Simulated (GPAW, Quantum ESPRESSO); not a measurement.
## Na2S (Fm-3m): the S K absorption edge

Aim: the S K edge of Na2S (Fm-3m) by two routes, a Lanczos recursion (XSpectra) and a sum over empty bands (GPAW), to see which features are robust.

Calculated with Quantum ESPRESSO 7.5; core-hole supercells, plane-wave PAW PBE (first program; GPAW 26.7.0 follows as the second).

The database entry behind the starting cell differs from later determinations by our own check (about 0.15 % long), so it need not match the best structure at ambient conditions.

## (1) Set-up

The structure is cubic, space group Fm-3m (No. 225). The conventional cell has a = 6.547 Å, b = 6.547 Å, c = 6.547 Å, α = 90.00°, β = 90.00°, γ = 90.00°. Nearest to S lie 8 Na at 2.83 Å. Na has 4 S at 2.83 Å nearest. Farther neighbours and most contacts between anions are not listed.

As a file:

```cif
data_structure
_symmetry_space_group_name_H-M 'Fm-3m'
_symmetry_Int_Tables_number 225
_cell_length_a 6.5470
_cell_length_b 6.5470
_cell_length_c 6.5470
_cell_angle_alpha 90.000
_cell_angle_beta 90.000
_cell_angle_gamma 90.000
_cell_volume 280.63
loop_
_atom_site_label
_atom_site_type_symbol
_atom_site_symmetry_multiplicity
_atom_site_Wyckoff_symbol
_atom_site_fract_x
_atom_site_fract_y
_atom_site_fract_z
_atom_site_occupancy
S1 S 4 a 0.00000 0.00000 0.00000 1
Na1 Na 8 c 0.25000 0.25000 0.75000 1
```

## (2) The field without a hole (Quantum ESPRESSO)

A plain self-consistent run shows whether there is a gap, which decides the set-up of the core-hole run.

The PAW data sets are made with ld1.x, with reconstruction data.

File scf.in:

```
&control
   calculation='scf', prefix='x', pseudo_dir='../pp', outdir='tmp', tprnfor=.true.
/
&system
   ibrav=0, nat=3, ntyp=2, nbnd=16
   ecutwfc=62, ecutrho=360
   occupations='smearing', smearing='mv', degauss=0.015
/
&electrons
   conv_thr=3.0e-08, electron_maxstep=120
   mixing_beta=0.5
/
ATOMIC_SPECIES
S3 1.0 S.pbe-nl-kjpaw.UPF
Na 1.0 Na.pbe-spnl-kjpaw.UPF
CELL_PARAMETERS angstrom
  0.00000000 3.27350000 3.27350000
  3.27350000 0.00000000 3.27350000
  3.27350000 3.27350000 0.00000000
ATOMIC_POSITIONS crystal
S3   0.00000000 0.00000000 0.00000000
Na   0.75000000 0.75000000 0.75000000
Na   0.25000000 0.25000000 0.25000000
K_POINTS automatic
7 7 7 0 0 0
```

Launch:

```
$ OMP_NUM_THREADS=1 mpirun --oversubscribe --bind-to none -np 4 pw.x -nk 4 -in scf.in > scf.out
```

What it wrote:

```text
     [... banner and references ...]
using ibrav=0 with symmetry is DISCOURAGED, use correct ibrav instead

     G-vector sticks info
     --------------------

     Using Slab Decomposition

     bravais-lattice index     =            0
     lattice parameter (alat)  =       8.7484  a.u.
     unit-cell volume          =     473.4386 (a.u.)^3
     number of atoms/cell      =            3
     number of atomic types    =            2
     number of electrons       =        24.00
     number of Kohn-Sham states=           16
     kinetic-energy cutoff     =      62.0000  Ry
     charge density cutoff     =     360.0000  Ry
     scf convergence threshold =      3.0E-08
     mixing beta               =       0.5000
     number of iterations used =            8  plain     mixing
     Exchange-correlation= SLA  PW   PBX  PBC
                           (   1   4   3   4   0   0   0)

     celldm(1)=   8.748351  celldm(2)=   0.000000  celldm(3)=   0.000000
     celldm(4)=   0.000000  celldm(5)=   0.000000  celldm(6)=   0.000000

     crystal axes: (cart. coord. in units of alat)
               a(1) = (   0.000000   0.707107   0.707107 )
               a(2) = (   0.707107   0.000000   0.707107 )
               a(3) = (   0.707107   0.707107   0.000000 )

     reciprocal axes: (cart. coord. in units 2 pi/alat)
               b(1) = ( -0.707107  0.707107  0.707107 )
               b(2) = (  0.707107 -0.707107  0.707107 )
               b(3) = (  0.707107  0.707107 -0.707107 )

     ../pp/S.pbe-nl-kjpaw.UPF
     Pseudo is Projector augmented-wave + core cor, Zval =  6.0
     Shape of augmentation charge: PSQ
     Using radial grid of 1151 points,  4 beta functions with:
                l(1) =   0
                l(2) =   0
                l(3) =   1
                l(4) =   1
     Q(r) pseudized with 0 coefficients

     PseudoPot. #2 for Na:     Pseudo is Projector augmented-wave + core cor, Zval =  9.0

     atomic species   valence    mass     pseudopotential
     S3                6.00     1.00000     S ( 1.00)
     Na                9.00     1.00000     Na( 1.00)

     48 Sym. Ops., with inversion, found

   Cartesian axes

     site n.     atom                  positions (alat units)
         1        S3     tau(   1) = (   0.0000000   0.0000000   0.0000000  )
         2        Na     tau(   2) = (   1.0606602   1.0606602   1.0606602  )
         3        Na     tau(   3) = (   0.3535534   0.3535534   0.3535534  )

     number of k points=    20  Marzari-Vanderbilt smearing, width (Ry)=  0.0150
                       cart. coord. in units 2pi/alat
        k(    1) = (   0.0000000   0.0000000   0.0000000), wk =   0.0058309
        k(    2) = (   0.1010153   0.1010153  -0.1010153), wk =   0.0466472
        k(    3) = (   0.2020305   0.2020305  -0.2020305), wk =   0.0466472
        k(    4) = (   0.3030458   0.3030458  -0.3030458), wk =   0.0466472
        k(    5) = (   0.2020305  -0.0000000   0.0000000), wk =   0.0349854
[...]
k(   18) = (  -0.2020305  -0.4040610   0.6060915), wk =   0.2798834
        k(   19) = (  -0.1010153  -0.5050763   0.7071068), wk =   0.1399417
        k(   20) = (   0.0000000  -0.4040610   0.6060915), wk =   0.1399417

     Dense  grid:    54601 G-vectors     FFT dimensions: (  54,  54,  54)

     Smooth grid:    30923 G-vectors     FFT dimensions: (  45,  45,  45)

     Initial potential from superposition of free atoms

     starting charge      23.9874, renormalised to      24.0000
     Starting wfcs are   14 randomized atomic wfcs +    2 random wfcs
     Checking if some PAW data can be deallocated...

     per-process dynamical memory:    41.1 Mb

     Self-consistent Calculation

     iteration #  1     ecut=    62.00 Ry     beta= 0.50
     Davidson diagonalization with overlap
     ethr =  1.00E-02,  avg # of iterations =  4.8

     Threshold (ethr) on eigenvalues was too large:
[...]
Davidson diagonalization with overlap
     ethr =  1.03E-05,  avg # of iterations =  2.8

     total energy              =    -285.02717604 Ry
     estimated scf accuracy    <       0.00007870 Ry

     iteration #  5     ecut=    62.00 Ry     beta= 0.50
     Davidson diagonalization with overlap
     ethr =  3.28E-07,  avg # of iterations =  3.1

     total energy              =    -285.02720243 Ry
     estimated scf accuracy    <       0.00000504 Ry

     iteration #  6     ecut=    62.00 Ry     beta= 0.50
     Davidson diagonalization with overlap
     ethr =  2.10E-08,  avg # of iterations =  2.3

     total energy              =    -285.02720493 Ry
     estimated scf accuracy    <       0.00000014 Ry

     iteration #  7     ecut=    62.00 Ry     beta= 0.50
     Davidson diagonalization with overlap
     ethr =  5.74E-10,  avg # of iterations =  3.9

     total energy              =    -285.02720501 Ry
     estimated scf accuracy    <       0.00000009 Ry

     iteration #  8     ecut=    62.00 Ry     beta= 0.50
     Davidson diagonalization with overlap
     ethr =  3.77E-10,  avg # of iterations =  2.0

     End of self-consistent calculation

          k = 0.0000 0.0000 0.0000 (  3839 PWs)   bands (ev):

   -48.4745 -48.4628 -20.4128 -20.4128 -20.4128 -20.3598 -20.3598 -20.3598
    -8.2995   1.8356   1.8356   1.8356   4.3165   9.5571   9.5571   9.5571

          k = 0.1010 0.1010-0.1010 (  3870 PWs)   bands (ev):

   -48.4740 -48.4635 -20.4113 -20.4104 -20.4104 -20.3638 -20.3626 -20.3626
    -8.2559   1.3772   1.8094   1.8094   4.9104   9.2735   9.6610   9.6610

          k = 0.2020 0.2020-0.2020 (  3897 PWs)   bands (ev):

   -48.4724 -48.4651 -20.4065 -20.4035 -20.4035 -20.3740 -20.3704 -20.3704
[...]
k = 0.3030 0.3030-0.3030 (  3867 PWs)   bands (ev):

[...]
k = 0.2020-0.0000 0.0000 (  3887 PWs)   bands (ev):

[...]
k = 0.3030 0.1010-0.1010 (  3910 PWs)   bands (ev):

[...]
k = 0.4041 0.2020-0.2020 (  3904 PWs)   bands (ev):

[...]
k =-0.2020-0.4041 0.4041 (  3909 PWs)   bands (ev):

[...]
k =-0.1010-0.3030 0.3030 (  3893 PWs)   bands (ev):

[...]
k =-0.0000-0.2020 0.2020 (  3889 PWs)   bands (ev):

[...]
k = 0.4041-0.0000 0.0000 (  3920 PWs)   bands (ev):

[...]
k = 0.5051 0.1010-0.1010 (  3907 PWs)   bands (ev):

[...]
k =-0.1010-0.5051 0.5051 (  3915 PWs)   bands (ev):

[...]
k = 0.0000-0.4041 0.4041 (  3919 PWs)   bands (ev):

[...]
k = 0.6061-0.0000 0.0000 (  3920 PWs)   bands (ev):

[...]
k =-0.0000-0.6061 0.6061 (  3923 PWs)   bands (ev):

[...]
k = 0.4041 0.2020 0.0000 (  3890 PWs)   bands (ev):

[...]
k =-0.2020-0.4041 0.6061 (  3894 PWs)   bands (ev):

[...]
k =-0.1010-0.5051 0.7071 (  3919 PWs)   bands (ev):

[...]
-7.9957   0.5312   1.1781   1.3545   6.2800   8.3394   9.2117  10.3208

          k = 0.0000-0.4041 0.6061 (  3905 PWs)   bands (ev):

   -48.4689 -48.4685 -20.4332 -20.4253 -20.3969 -20.3802 -20.3537 -20.3491
    -7.9883   0.7500   0.8282   1.3769   6.6712   8.4316   9.2967   9.6106

     the Fermi energy is     3.4461 ev

!    total energy              =    -285.02720503 Ry
     total all-electron energy =     -1448.365161 Ry
     estimated scf accuracy    <          2.1E-09 Ry
     smearing contrib. (-TS)   =      -0.00000000 Ry
     internal energy E=F+TS    =    -285.02720503 Ry

     The total energy is F=E-TS. E is the sum of the following terms:
     one-electron contribution =    -162.46337427 Ry
     hartree contribution      =      90.23681694 Ry
     xc contribution           =     -34.69340509 Ry
     ewald contribution        =    -101.64515301 Ry
     one-center paw contrib.   =     -76.46208961 Ry

     convergence has been achieved in   8 iterations

     Forces acting on atoms (cartesian axes, Ry/au):

     atom    1 type  1   force =    -0.00000000   -0.00000000   -0.00000000
     atom    2 type  2   force =     0.00000000   -0.00000000    0.00000000
     atom    3 type  2   force =    -0.00000000    0.00000000   -0.00000000

     Total force =     0.000000     Total SCF correction =     0.000000

     XML data file, charge density, pseudopotentials, collected wavefunctions

=------------------------------------------------------------------------------=
   JOB DONE.
=------------------------------------------------------------------------------=
```

Elapsed: 5.8 s, on 4 MPI ranks of Arm Neoverse V2, shared host; peak memory 0.09 GiB.

Absorbing atoms carry a label of their own (element plus a letter or digit), as the spectrum program needs them as separate species.

The mesh shows a gap of 2.48 eV, so the hole is first treated in a charged cell, without the excited electron.

## (3) Spectrum without a core hole, S atom 1 (Quantum ESPRESSO)

Without a hole the spectrum is the empty density of states of the right symmetry on the absorber, weighted by matrix elements. It needs only the small cell and serves as the baseline.

The absorber has 8 Na at 2.83 Å (cubic, site symmetry m-3m).

File xspectra.in:

```
&input_xspectra
   calculation='xanes_dipole', edge='K'
   prefix='x', outdir='tmp', xiabs=1, xe0=3.0761
   xonly_plot=.false., x_save_file='xanes.sav'
   xniter=3000, xcheck_conv=20, xerror=0.005
   xcoordcrys=.false., xepsilon(1)=1, xepsilon(2)=0, xepsilon(3)=0
/
&plot
   xnepoint=413, xemin=-10, xemax=45, terminator=.true., cut_occ_states=.true.
   xgamma=0.4
/
&pseudos
   filecore='../S.wfc'
/
&cut_occ
   cut_desmooth=0.1, cut_stepl=0.05, cut_stepu=0.05, cut_ierror=1e-5
/
6 6 6 0 0 0
```

Launch:

```
$ OMP_NUM_THREADS=1 mpirun --oversubscribe --bind-to none -np 4 xspectra.x -nk 4 -in xspectra.in > xspectra.out
```

What it wrote:

```text
     [... banner and references ...]
Reading input_file

     calculation: xanes_dipole

     xepsilon  [cartesian coordinates]:   1.000000   0.000000   0.000000

     xonly_plot: FALSE
        => complete calculation: Lanczos + spectrum plot

     filecore (core-wavefunction file): ../S.wfc

     main plot parameters:
        cut_occ_states: TRUE
        gamma_mode:  constant
        -> using xgamma [eV]:  0.40
        xemin [eV]: -10.00
        xemax [eV]:  45.00
        xnepoint:  413
        xe0 [eV]:   3.076100 (energy zero read in input file)

[...]
Results of STEP 1 successfully written in x_save_file
     x_save_file name:
     ->  xanes.sav
     x_save_file version:  2

     ... End STEP 1 ...

     ... Begin STEP 2 ...

     The spectrum is calculated using the following parameters:
        xe0 [eV]:    3.0761
        the occupied states are elimintate from the spectrum
        xemin [eV]: -10.00
        xemax [eV]:  45.00
        xnepoint:  413
        constant broadening parameter [eV]:    0.400
        Core level energy [eV]:  -2472.
         (from electron binding energy of neutral atoms in X-ray data booklet)

     Cross-section successfully written in xanes.dat

     ... End STEP 2 ...

                                END JOB XSpectra
```

The job ended after 51 s (4 MPI ranks; peak memory 0.08 GiB).

The S K spectrum, S atom 1, no core hole (energy from the lowest empty level; intensity scaled to a mean of 1 over the first 20 eV; the points at xe0, where the cut of filled states can leave a spike, are interpolated):

| E (eV) | intensity |
| --- | --- |
| -2.00 | 0.04 |
| -1.25 | 0.05 |
| -0.50 | 0.07 |
| 0.25 | 0.12 |
| 1.00 | 0.27 |
| 1.75 | 0.66 |
| 2.50 | 0.90 |
| 3.25 | 0.75 |
| 4.00 | 1.16 |
| 4.75 | 1.68 |
| 5.50 | 1.39 |
| 6.25 | 0.94 |
| 7.00 | 0.84 |
| 7.75 | 0.65 |
| 8.50 | 0.63 |
| 9.25 | 0.85 |
| 10.00 | 0.88 |
| 10.75 | 1.15 |
| 11.50 | 1.92 |
| 12.25 | 1.31 |
| 13.00 | 0.65 |
| 13.75 | 0.85 |
| 14.50 | 1.52 |
| 15.25 | 1.27 |
| 16.00 | 1.05 |
| 16.75 | 0.85 |
| 17.50 | 1.01 |
| 18.25 | 1.39 |
| 19.00 | 1.02 |
| 19.75 | 1.17 |
| 20.50 | 0.92 |
| 21.25 | 0.91 |
| 22.00 | 0.95 |
| 22.75 | 0.66 |
| 23.50 | 0.63 |
| 24.25 | 0.40 |
| 25.00 | 0.38 |
| 25.75 | 0.36 |
| 26.50 | 0.49 |
| 27.25 | 0.66 |
| 28.00 | 0.65 |
| 28.75 | 0.90 |
| 29.50 | 1.02 |
| 30.25 | 1.13 |
| 31.00 | 0.91 |
| 31.75 | 0.75 |

Main maxima below 24 eV (height): 2.5 eV (0.90), 4.9 eV (1.83), 9.6 eV (1.02), 11.7 eV (2.05), 14.7 eV (1.58), 18.3 eV (1.40) and 19.6 eV (1.18). A K edge sees empty p states on the absorber.

## (4) Another broadening

The final state's lifetime shortens with energy, so measured features broaden above the edge; the saved Lanczos coefficients are redrawn with a width that grows.

File xspectra_plot.in:

```
&input_xspectra
   calculation='xanes_dipole', edge='K'
   prefix='x', outdir='tmp', xiabs=1, xe0=3.0761
   xonly_plot=.true., x_save_file='xanes.sav'
   xniter=3000, xcheck_conv=20, xerror=0.005
   xcoordcrys=.false., xepsilon(1)=1, xepsilon(2)=0, xepsilon(3)=0
/
&plot
   xnepoint=413, xemin=-10, xemax=45, terminator=.true., cut_occ_states=.true.
   gamma_mode='variable', gamma_energy(1)=4, gamma_energy(2)=25, gamma_value(1)=0.3, gamma_value(2)=2.5
/
&pseudos
   filecore='../S.wfc'
/
&cut_occ
   cut_desmooth=0.1, cut_stepl=0.05, cut_stepu=0.05, cut_ierror=1e-5
/
6 6 6 0 0 0
```

Launch:

```
$ OMP_NUM_THREADS=1 xspectra.x -in xspectra_plot.in > xspectra_plot.out
```

What it wrote:

```text
     [... banner and references ...]
Reading input_file
     -------------------------------------------------------------------------

     calculation: xanes_dipole

     xonly_plot: TRUE
        => only the spectrum plot

     main plot parameters:
        cut_occ_states: TRUE
        gamma_mode:  variable
        -> first, constant up to point ( 4.00, 0.30) [eV]
        -> then, linear up to point (25.00, 2.50) [eV]
        -> finally, constant up to xemax
        xemin [eV]: -10.00
        xemax [eV]:  45.00
        xnepoint:  413
[...]
xemin [eV]: -10.00
        xemax [eV]:  45.00
        xnepoint:  413
        energy-dependent broadening parameter:
         -> first, constant up to point ( 4.00, 0.30) [eV]
         -> then, linear up to point (25.00, 2.50) [eV]
         -> finally, constant up to xemax
        Core level energy [eV]:  -2472.
         (from electron binding energy of neutral atoms in X-ray data booklet)

     Cross-section successfully written in xanes.dat

     -------------------------------------------------------------------------
                                END JOB XSpectra
     -------------------------------------------------------------------------
[key lines of the parts left out:]
Fermi level [eV]:   1.8356
```

Run time: 2.9 s. Hardware: 1 MPI rank; peak memory 0.05 GiB.

With a Lorentzian half width 0.3 eV up to 4 eV, rising linearly to 2.5 eV at 25 eV (counted from xe0, 1.2 eV below the zero used here), the maxima are 1.8 eV (0.80), 2.5 eV (1.04), 4.9 eV (1.71), 11.6 eV (1.34) and 14.8 eV (1.16).

## (5) Reference energy of the supercell (Quantum ESPRESSO)

The photon energy needs a difference of total energies, so the cell and mesh of the coming hole run are first run without a hole.

File scf.in:

```
&control
   calculation='scf', prefix='x', pseudo_dir='../pp', outdir='tmp', tprnfor=.true.
/
&system
   ibrav=0, nat=12, ntyp=2, nbnd=52
   ecutwfc=62, ecutrho=360
   occupations='fixed'
/
&electrons
   conv_thr=1.2e-07, electron_maxstep=120
   mixing_beta=0.5
/
ATOMIC_SPECIES
S 1.0 S.pbe-nl-kjpaw.UPF
Na 1.0 Na.pbe-spnl-kjpaw.UPF
CELL_PARAMETERS angstrom
  0.00000000 0.00000000 6.54700000
  6.54700000 0.00000000 0.00000000
  0.00000000 6.54700000 0.00000000
ATOMIC_POSITIONS crystal
S    0.00000000 0.00000000 0.00000000
S    0.00000000 0.50000000 0.50000000
S    0.50000000 0.50000000 0.00000000
S    0.50000000 0.00000000 0.50000000
Na   0.75000000 0.75000000 0.75000000
Na   0.75000000 0.25000000 0.25000000
Na   0.25000000 0.25000000 0.75000000
Na   0.25000000 0.75000000 0.25000000
Na   0.25000000 0.25000000 0.25000000
Na   0.25000000 0.75000000 0.75000000
Na   0.75000000 0.75000000 0.25000000
Na   0.75000000 0.25000000 0.75000000
K_POINTS automatic
3 3 3 0 0 0
```

Launch:

```
$ OMP_NUM_THREADS=1 mpirun --oversubscribe --bind-to none -np 4 pw.x -nk 4 -in scf.in > scf.out
```

What it wrote:

```text
     [... banner and references ...]
[banner, memory and clock lines left out]
Found identity + (  0.0000 -0.5000 -0.5000) symmetry
     This is a supercell, fractional translations are disabled
     using ibrav=0 with symmetry is DISCOURAGED, use correct ibrav instead

     G-vector sticks info

     bravais-lattice index     =            0
     lattice parameter (alat)  =      12.3720  a.u.
     unit-cell volume          =    1893.7543 (a.u.)^3
     number of atoms/cell      =           12
[...]
atom    2 type  1   force =     0.00000000    0.00000000    0.00000000
     atom    3 type  1   force =     0.00000000    0.00000000    0.00000000
[...]
atom   11 type  2   force =    -0.00000079    0.00000079   -0.00000079
     atom   12 type  2   force =     0.00000079   -0.00000079   -0.00000079

     Total force =     0.000004     Total SCF correction =     0.000005
     SCF correction compared to forces is large: reduce conv_thr to get better values

     XML data file, charge density, pseudopotentials, collected wavefunctions
[key lines of the parts left out:]
!    total energy              =   -1140.10876095 Ry
convergence has been achieved in   8 iterations
```

It took 14 s on 4 MPI ranks; peak memory 0.25 GiB; 54 s of CPU time.

Reference energy: -78824.047 eV with the cores included.

(Continued in part 2 of 4.)

[Banner, clock and machine lines of the logs are left out without a mark of their own.]

[Logs are printed without paths, hosts, clocks, repeated set-up lines and the standing remarks that a program may print on its own settings, such as how far it seeks lower states.]

[Hosts, paths, dates, database ids (printed as entryN), source tags and the programs' standing remarks are cut or masked in the printed files.]

[Lists of maxima count a maximum above −3 eV only where it reaches 4 % of the highest in the window and stands out from its surroundings by 2 % of it (1.5 % where it reaches 55 %); shoulders and weaker maxima are passed over, and of the rest the first, up to two pre-edge ones and the few strongest are named.]
